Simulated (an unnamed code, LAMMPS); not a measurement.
## Amorphous Ge (61 atoms): a reference run and its variants

Density of this cell: 5.32 g/cm³. The cell holds 61 atoms: 61 Ge. Its edges and angles: a = 11.144 Å, b = 11.144 Å, c = 11.144 Å, α = 90.0°, β = 90.0°, γ = 90.0°. 61 atoms (61 Ge) placed at random at 5.32 g/cm³, melted at 3500 K for 10 ps at fixed volume with the Tersoff potential (Tersoff, Phys. Rev. B 39, 5566 (1989)). Quenched from 3500 K to 300 K at 3 K/ps and fixed volume, annealed at 1000 K for 20 ps, held 5 ps, then minimised at fixed cell.

Geometry: as built.

Reference run: Kohn-Sham DFT, PBE, PAW (set soft_2), plane waves (unnamed code), cutoff 420 eV, Γ point, fermi-dirac smearing of 0.05 eV.

* r.m.s. force component: 0.2647 eV/Å
* pressure: 3.689 GPa
* spacing of highest filled and lowest empty level: 0.1018 eV
* SCF cycles: 9
* time: 34 s on 4 threads of Arm Neoverse V1, shared host

**Question.** The same geometry is run again with each of these changes. How far do the results move, and how long does each run take?
- k-mesh 2×2×2
- cutoff 300 eV
- functional r2SCAN (500 eV)
- rPW86 exchange with PBE correlation+rVV10
- basis.ecutwfc = "36.7 Ry" and hamiltonian.xc = "rpbe"

Differences are against the plane-wave reference (Kohn-Sham DFT, PBE, PAW (set soft_2), plane waves), whose r.m.s. force component is 0.265 eV/Å. Energies are set beside the reference only for runs with its functional, potentials and electron count. The program adds a Pulay correction for the finite basis to its stress, so pressure follows the cutoff otherwise than in a code without one. Times are for 4 threads of Arm Neoverse V1, shared host. The reference's time includes ELF and grids, which some other runs skip.

```
                                                  run  Δ force, r.m.s. (meV/Å)  share of r.m.s. force (%)  Δ energy (meV/atom)  Δ pressure (GPa)  cycles     time  host memory (GiB)
                                            reference                        -                          -                    -                 -       9     34 s                2.1
                                         k-mesh 2×2×2                      168                       63.6                -39.8            -0.581       8  6.2 min                6.0
                                        cutoff 300 eV                     7.35                       2.78                  135            0.0572       9     28 s                1.4
                           functional r2SCAN (500 eV)                     86.0                       32.5                    -             -2.61      10     89 s                4.5
            rPW86 exchange with PBE correlation+rVV10                     48.5                       18.3                    -              1.79       9     47 s                2.6
basis.ecutwfc = "36.7 Ry" and hamiltonian.xc = "rpbe"                     14.3                       5.41                    -              1.69       9     40 s                2.7
```

Among the changes of functional, dispersion, potentials or spin set against this reference that can be judged, functional r2SCAN (500 eV) moves the forces most, by 86 meV/Å r.m.s. (32 %). Left aside, for changing more than the model or being in doubt: basis.ecutwfc = "36.7 Ry" and hamiltonian.xc = "rpbe" (14 meV/Å). Among numerical settings the force difference runs from 7.3 meV/Å (cutoff 300 eV) to 168 meV/Å (k-mesh 2×2×2). The tighter setting k-mesh 2×2×2 moves forces by 64 %, so the reference isn't converged in that respect. 

[Logs are printed without paths, hosts, clocks, repeated set-up lines and the standing remarks that a program may print on its own settings, such as how far it seeks lower states.]

[Hosts, paths, dates, database ids (printed as entryN), source tags and the programs' standing remarks are cut or masked in the printed files.]
